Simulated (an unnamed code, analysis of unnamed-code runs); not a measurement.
# monolayer ReS2 with I_S-As_Re, part 2 of 3

Question: what does I_S-As_Re cost in monolayer ReS2, which spin state does it take, and where do its states lie against the vacuum level? Model: a cell of 48 host atoms with 1 S and 1 Re taken out and 1 I and 1 As put in, with vacuum above and below.

unnamed code; plane-wave PAW DFT, PBE, LDA and PBEsol; supercells relaxed in a periodic cell with vacuum, the primitive cell and the final single points with the Coulomb interaction cut along the normal.

So far. Step 4 (Band edges against the vacuum level): The band edges were searched for over the zone, on the density of this mesh. The valence top lies 5.81 eV and the conduction bottom 4.39 eV below the vacuum level: a gap of 1.42 eV.

## (5) Relaxing the neutral defect

Level of this step: plane-wave PAW DFT, PBE, fully periodic cell with vacuum; relaxation of a defect in a monolayer at fixed charge, a uniform background where charged (unnamed code).

Atoms start from random displacements, so no symmetry is imposed. The relaxation runs in a plain periodic cell, 17 Å high against 34 Å with the cut-off, with 14 Å between the perfect sheet and its image; that is cheaper, but a defect with a dipole feels the field of its images there. The electron count is odd, and the moment is held at 1 μB.

The input, q0_M1.relax/input.yaml:

```yaml
crystal:
  lattice:
    - [13.02102225, 0.0068355, 0.0]
    - [-6.1859343, 11.21900242, 0.0]
    - [0.0, 0.0, 17.0]
  atoms:
    - { symbol: Re, position: [6.835e-05, -0.00018559, 0.49674348] }
    - { symbol: Re, position: [0.18789351, 0.43855272, 0.50325649] }
    - { symbol: Re, position: [0.4870798, 0.21336647, 0.49917775] }
    - { symbol: Re, position: [0.20088194, 0.22500063, 0.50082223] }
    - { symbol: S, position: [0.29595139, 0.1274425, 0.43038169] }
    - { symbol: S, position: [0.31085986, 0.39605088, 0.42036794] }
    - { symbol: S, position: [0.37710211, 0.04231641, 0.57963219] }
    - { symbol: S, position: [0.14568421, 0.06069993, 0.59234848] }
    - { symbol: S, position: [0.39201059, 0.31092463, 0.56961847] }
    - { symbol: S, position: [0.06443609, 0.14652066, 0.39709736] }
    - { symbol: S, position: [0.12352574, 0.29184647, 0.60290264] }
    - { symbol: S, position: [0.04227755, 0.37766714, 0.4076516] }
    - { symbol: Re, position: [6.835e-05, 0.49981441, 0.49674348] }
    - { symbol: Re, position: [0.18789351, 0.93855272, 0.50325649] }
    - { symbol: Re, position: [0.4870798, 0.71336647, 0.49917775] }
    - { symbol: Re, position: [0.20088194, 0.72500063, 0.50082223] }
    - { symbol: S, position: [0.29595139, 0.6274425, 0.43038169] }
    - { symbol: S, position: [0.31085986, 0.89605088, 0.42036794] }
    - { symbol: S, position: [0.37710211, 0.54231641, 0.57963219] }
    - { symbol: S, position: [0.14568421, 0.56069993, 0.59234848] }
    - { symbol: S, position: [0.39201059, 0.81092463, 0.56961847] }
    - { symbol: S, position: [0.06443609, 0.64652066, 0.39709736] }
    - { symbol: S, position: [0.12352574, 0.79184647, 0.60290264] }
    - { symbol: S, position: [0.04227755, 0.87766714, 0.4076516] }
    - { symbol: Re, position: [0.50006835, -0.00018559, 0.49674348] }
    - { symbol: Re, position: [0.68789351, 0.43855272, 0.50325649] }
    - { symbol: Re, position: [0.9870798, 0.21336647, 0.49917775] }
    - { symbol: Re, position: [0.70088194, 0.22500063, 0.50082223] }
    - { symbol: S, position: [0.79595139, 0.1274425, 0.43038169] }
    - { symbol: S, position: [0.81085986, 0.39605088, 0.42036794] }
    - { symbol: S, position: [0.87710211, 0.04231641, 0.57963219] }
    - { symbol: S, position: [0.64568421, 0.06069993, 0.59234848] }
    - { symbol: S, position: [0.89201059, 0.31092463, 0.56961847] }
    - { symbol: S, position: [0.56443609, 0.14652066, 0.39709736] }
    - { symbol: S, position: [0.62352574, 0.29184647, 0.60290264] }
    - { symbol: S, position: [0.54227755, 0.37766714, 0.4076516] }
    - { symbol: Re, position: [0.50006835, 0.49981441, 0.49674348] }
    - { symbol: Re, position: [0.68789351, 0.93855272, 0.50325649] }
    - { symbol: Re, position: [0.9870798, 0.71336647, 0.49917775] }
    - { symbol: As, position: [0.70088194, 0.72500063, 0.50082223] }
    - { symbol: S, position: [0.79595139, 0.6274425, 0.43038169] }
    - { symbol: S, position: [0.81085986, 0.89605088, 0.42036794] }
    - { symbol: S, position: [0.87710211, 0.54231641, 0.57963219] }
    - { symbol: S, position: [0.64568421, 0.56069993, 0.59234848] }
    - { symbol: S, position: [0.89201059, 0.81092463, 0.56961847] }
    - { symbol: I, position: [0.56443609, 0.64652066, 0.39709736] }
    - { symbol: S, position: [0.62352574, 0.79184647, 0.60290264] }
    - { symbol: S, position: [0.54227755, 0.87766714, 0.4076516] }
basis:
  ecutwfc: 420
  xc_grid: 2
hamiltonian:
  xc: pbe
kpoints:
  mp_grid: { grid: [1, 1, 1] }
magnetization:
  spin_polarized: true
  initial_magnetization: 1
  spin_locking: { lock_magnetization: hard }
scf:
  occupations: { method: fixed }
  max_iter: 80
output:
  forces: true
relax:
  f_tol: 0.02
  max_steps: 80
  random_displacement: { amplitude: 0.03, seed: 5476 }
```

Command:

```
$ dft run input.yaml --threads 4 --pin off --max-ram 9420MiB --backend cpu --events-out ev --progress --plain --runs-dir out
```

Numbers of over 12 decimals in the logs are rounded to 6 here.

What it wrote:

```text
[...]
Crystal: 48 atoms, lattice volume = 2484.128 Å³
Basis set: ecut = 420 eV, 48543 PW (Γ), exchange–correlation on 180×180×240 points (8 copies of the dense FFT grid, shifted against one another)
Bands: 270, of which v1, the nominal top of the filled ones, is band 222 counted from 1 (221 counted from 0)
Symmetry: 1 space group operations
k-points: 1
[...]
Starting moments: Σ|m| = 1 μB on 48 of 48 sites
[...]
SCF iter   1: F=—  HF=-203377.632857 eV  |F-HF|=—  |Δ(HF+E_count)|=         —  Δρ=1.42e-2 (↑1.42e-2 ↓1.41e-2)  dr2=2.39e1  dr2_m=8.78e-2  M=1.000 μB ∫|m|=1.017 μB  β_m=0.30  ethr=3.10e-3  ⟨swp⟩=6.0  Hψ=1930  notcnv=0  defer=88
[...]
spin=Collinear: Resta preconditioning applied to the charge; magnetization (m = ρ↑ − ρ↓) channel mixes plain (no charge-response kernel on spin).
SCF iter   2: F=—  HF=-203373.437604 eV  |F-HF|=—  |Δ(HF+E_count)|=    4.20e0  Δρ=9.20e-3 (↑9.16e-3 ↓9.20e-3)  dr2=9.19e0  dr2_m=4.21e-2  M=1.000 μB ∫|m|=1.031 μB  β_m=0.42  ethr=3.10e-3  ⟨swp⟩=3.0  Hψ=908  notcnv=0  defer=90
[...]
SCF iter  22: F=-203371.711708 eV  HF=-203371.711708 eV  |F-HF|=2.83e-8  |Δ(HF+E_count)|=   2.39e-8  Δρ=2.36e-6 (↑2.36e-6 ↓2.00e-6)  dr2=1.12e-7  dr2_m=8.42e-8  M=1.000 μB ∫|m|=2.723 μB  ethr=2.67e-10  ⟨swp⟩=2.5  Hψ=981  notcnv=0
SCF 1 converged in 22 iterations: F = -203371.711708 eV  dr2 = 1.12e-7
[...]
relax step   1: F+E_penalty+E_count = -203371.71170761 eV  Δ(F+E_penalty+E_count) = +0.000e0 eV  max|allowed force component| = 1.335e1 eV/Å  Δτ_max = 0.0000 Å  (22 SCF iters, dr2 threshold 1.00e-5 eV, accepted)
[...]
relax step   2: F+E_penalty+E_count = -203374.76357594 eV  Δ(F+E_penalty+E_count) = -3.052e0 eV  max|allowed force component| = 5.500e0 eV/Å  Δτ_max = 0.1940 Å  (11 SCF iters, dr2 threshold 1.00e-4 eV, accepted)
relax step   3: F+E_penalty+E_count = -203376.15279072 eV  Δ(F+E_penalty+E_count) = -1.389e0 eV  max|allowed force component| = 2.224e0 eV/Å  Δτ_max = 0.1948 Å  (13 SCF iters, dr2 threshold 1.00e-4 eV, accepted)
relax step   4: F+E_penalty+E_count = -203376.85317268 eV  Δ(F+E_penalty+E_count) = -7.004e-1 eV  max|allowed force component| = 6.077e-1 eV/Å  Δτ_max = 0.1995 Å  (16 SCF iters, dr2 threshold 1.00e-4 eV, accepted)
relax step   5: F+E_penalty+E_count = -203377.02114100 eV  Δ(F+E_penalty+E_count) = -1.680e-1 eV  max|allowed force component| = 4.184e-1 eV/Å  Δτ_max = 0.1286 Å  (13 SCF iters, dr2 threshold 2.76e-5 eV, accepted)
relax step   6: F+E_penalty+E_count = -203376.97012736 eV  Δ(F+E_penalty+E_count) = +5.101e-2 eV  max|allowed force component| = 5.806e-1 eV/Å  Δτ_max = 0.1463 Å  (15 SCF iters, dr2 threshold 1.31e-5 eV, rejected (line search))
relax step   7: F+E_penalty+E_count = -203377.08693646 eV  Δ(F+E_penalty+E_count) = -6.580e-2 eV  max|allowed force component| = 9.730e-2 eV/Å  Δτ_max = 0.0712 Å  (18 SCF iters, accepted)
relax step   8: F+E_penalty+E_count = -203377.07405232 eV  Δ(F+E_penalty+E_count) = +1.288e-2 eV  max|allowed force component| = 2.506e-1 eV/Å  Δτ_max = 0.0847 Å  (17 SCF iters, dr2 threshold 5.92e-7 eV, rejected (line search))
relax step   9: F+E_penalty+E_count = -203377.09429400 eV  Δ(F+E_penalty+E_count) = -7.358e-3 eV  max|allowed force component| = 4.947e-2 eV/Å  Δτ_max = 0.0405 Å  (19 SCF iters, accepted)
relax step  10: F+E_penalty+E_count = -203377.09458729 eV  Δ(F+E_penalty+E_count) = -2.933e-4 eV  max|allowed force component| = 2.588e-2 eV/Å  Δτ_max = 0.0090 Å  (14 SCF iters, accepted)
[...]
relax step  11: F+E_penalty+E_count = -203377.09490494 eV  Δ(F+E_penalty+E_count) = -3.176e-4 eV  max|allowed force component| = 7.085e-3 eV/Å  Δτ_max = 0.0058 Å  (13 SCF iters, accepted)
SCF converged after 13 iterations
Stability checked in part: among states of this total moment the steps that led to this state did not find it unstable. No probe was made; neither looks for a lower state of another moment (fixed_total_moment; see scf.lower_state_search)
Magnetization: 1.0000 μB (222.0000 up, 221.0000 down)
Absolute magnetization: 1.3718 μB (∫|ρ↑−ρ↓|, with the PAW one-centre terms)
[...]
Per-site moments (μB) at R_I (Å): [(0.000742136, 0.960019), (0.00109844, 0.960174), (0.00385718, 0.971826), [... 45 left out ...]
Free energy (F): -203377.094905 eV
[...]
Internal energy: -203377.094905 eV  (E = F + TS)
E sigma→0 (E₀):  -203377.094905 eV
Fermi energy:    0.629882 (↑ 0.629882, ↓ 0.411600) eV
[...]
--- Forces (eV/Å), atoms counted from 1 ---
  atom   1  Re    -0.00093570     0.00235391    -0.00087267
  atom   2  Re    -0.00222760    -0.00053123    -0.00181680
  [... 12 atoms left out ...]
  atom  15  Re    -0.00250316    -0.00183675     0.00011214
  [... 21 atoms left out ...]
  atom  37  Re    -0.00364059    -0.00455367    -0.00212615
  atom  38  Re     0.00263759    -0.00204137     0.00086126
  [... 1 atom left out ...]
  atom  40  As     0.00428026    -0.00191948     0.00214398
  atom  41  S      0.00169402     0.00019103    -0.00192602
  atom  42  S      0.00177866    -0.00222201    -0.00160991
  [... 1 atom left out ...]
  atom  44  S      0.00118673    -0.00023029    -0.00097619
  [... 1 atom left out ...]
  atom  46  I      0.00023397     0.00041683     0.00246878
  atom  47  S     -0.00093882     0.00047594     0.00013278
  atom  48  S     -0.00124701     0.00008087    -0.00050024
  max |Σ_I F_I| component: 9.44e-6 eV/Å
--- Relaxed structure (11 steps of the walk, 9 accepted, 0 SCFs on fresh bases) ---
  F+E_penalty+E_count = -203377.09490494 eV   max|allowed force component| = 7.085e-3 eV/Å
  atoms:
    - { symbol: Re, position: [-0.003541, -0.001946, 0.502069] }
    - { symbol: Re, position: [0.189294, 0.439518, 0.501250] }
    [... 12 atoms left out ...]
    - { symbol: Re, position: [0.491168, 0.718240, 0.489766] }
    [... 21 atoms left out ...]
    - { symbol: Re, position: [0.497544, 0.494770, 0.491035] }
    - { symbol: Re, position: [0.683106, 0.951335, 0.503596] }
    [... 1 atom left out ...]
    - { symbol: As, position: [0.724573, 0.716712, 0.518228] }
    - { symbol: S, position: [0.800859, 0.622635, 0.433553] }
    - { symbol: S, position: [0.800173, 0.890345, 0.432817] }
    [... 1 atom left out ...]
    - { symbol: S, position: [0.634393, 0.543620, 0.597578] }
    [... 1 atom left out ...]
    - { symbol: I, position: [0.554801, 0.637299, 0.354370] }
    - { symbol: S, position: [0.630337, 0.800611, 0.595844] }
    - { symbol: S, position: [0.543619, 0.887099, 0.404103] }
```

It took 7.7 min on 4 threads of Arm Neoverse V2, shared host; peak memory 3.8 GiB; 30 min of CPU time.

In the next tables energies count from the displaced start, and moves from the positions in the input.

The steps of the relaxation:

```tsv
step	energy less that of the first step (eV)	largest force component (eV/Å)
1	0.0000	13.3525
2	-3.0519	5.4997
3	-4.4411	2.2238
4	-5.1415	0.6077
5	-5.3094	0.4184
6	-5.2584	0.5806
7	-5.3752	0.0973
8	-5.3623	0.2506
9	-5.3826	0.0495
10	-5.3829	0.0259
11	-5.3832	0.0071
```

Relaxation steps 6, 8 were tried and not accepted.

The atoms that moved most (Å, from the sites as typed, ahead of the random displacement, the mean shift of all atoms taken out):

```tsv
atom	dx	dy	dz	length
I46	-0.071	-0.104	-0.729	0.740
As40	0.357	-0.093	0.293	0.471
S45	0.203	0.032	0.214	0.297
S42	-0.107	-0.064	0.209	0.243
S44	-0.044	-0.192	0.086	0.215
Re38	-0.144	0.143	0.003	0.203
Re15	0.020	0.054	-0.163	0.173
S47	0.032	0.098	-0.123	0.160
```

Neighbours of the ideal centre at the end:

```tsv
atom	distance (Å)
As40	1.587
I46	1.843
Re15	2.184
Re37	2.326
S42	2.493
S41	2.692
S47	2.902
S44	3.116
```

Among the bonds that opened: I46–As40 2.36 to 3.39 Å.

With the common shift of the atoms taken out, the largest displacement is 0.74 Å, and the sheet with its defect is 0.77 Å thicker than the perfect one.

(Continued in part 3 of 3.)

[Logs are printed without paths, hosts, clocks, repeated set-up lines and the standing remarks that a program may print on its own settings, such as how far it seeks lower states.]

[Hosts, paths, dates, database ids (printed as entryN), source tags and the programs' standing remarks are cut or masked in the printed files.]

[Maps of the electrostatic potential energy from the unnamed code leave out the sawtooth potential of an applied field or a dipole correction, so their vacuum need not be flat.]
